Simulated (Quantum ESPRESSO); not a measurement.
Entries from a set of simulations; values are calculated unless marked as measured.

**λ and ρ(T) of ZrN (Fm-3m) from pw.x, ph.x and EPW**

Symmetry: Fm-3m, No. 225, cubic system. Conventional cell: a = 4.596 Å, b = 4.596 Å, c = 4.596 Å, α = 90.00°, β = 90.00°, γ = 90.00°. Nearest to Zr lie 6 N at 2.30 Å. N has 6 Zr at 2.30 Å nearest. Farther neighbours and most contacts between anions are not listed.

```
Zr N
1.0
     0.00000    2.29793    2.29793
     2.29793    0.00000    2.29793
     2.29793    2.29793    0.00000
Zr N
1 1
Direct
  0.50000 0.50000 0.50000
  0.00000 0.00000 0.00000
```

```
method                                                                         : DFT PBE, scalar-relativistic, plane waves, PseudoDojo 0.4.1 norm-conserving pseudopotentials
program                                                                        : Quantum ESPRESSO 7.5
settings of one run                                                            : cutoff 1142.9 eV, cold occupations, smearing width 0.2721 eV, n Wannier 9, projections Zr: s;d, N: p, frozen window top 2.5 eV over the Fermi level, coarse k mesh 9×9×9, 3×3×3 q-mesh, 9×9×9 k-mesh, fine q mesh 10×10×10, fine mesh 20×20×20, delta width 0 eV; 0 is adaptive, window 0.32 eV, temperatures (150, 200, 273, 300, 400, 500) K
cost                                                                           : 11 runs, 35 min in all on 8 MPI ranks of Arm Neoverse V2, shared host (the runs of this entry)
notes                                                                          : On the finest meshes run, ZrN (Fm-3m) has λ = 0.74 and an unconverged phonon-limited resistivity of 11.3 μΩ cm at 300 K. The resistivity rests on one fine mesh, a coarse one, and its convergence is untested: it is no result for this metal. N(E_F) runs from 0.30 to 0.38 states/eV a spin over these sums; λ is quoted for fine k 26×26×26, q 13×13×13, width 0.1 eV, and it is not converged. Between 150 and 500 K the resistivity rises by a factor of 2.95, against 3.33 for a straight line through the origin; phonon scattering should fall faster than that line on cooling, so the temperature dependence is not converged. The q mesh of ph.x (3×3×3), the k mesh and smearing of the ground state (9×9×9) and EPW’s coarse k mesh (9×9×9) were not varied. Only scattering by harmonic phonons counts; impurities, grain boundaries and thermal expansion are left out, and μ* is typed.
Wannier functions, band error                                                  : 9 functions; 6 meV r.m.s.
coupling constant λ, fine k 26×26×26, q 13×13×13, width 0.1 eV, window 0.41 eV : 0.743
ħω_log                                                                         : 31.9 meV
Tc at μ* = 0.13, Allen–Dynes                                                   : 12 K
resistivity at 300 K, 20×20×20                                                 : 11.3 μΩ cm, unsound
```

[The logs of pw.x and epw.x are selected lines.]

[Logs are printed without paths, hosts, clocks, repeated set-up lines and the standing remarks that a program may print on its own settings, such as how far it seeks lower states.]

[Hosts, paths, dates, database ids (printed as entryN), source tags and the programs' standing remarks are cut or masked in the printed files.]
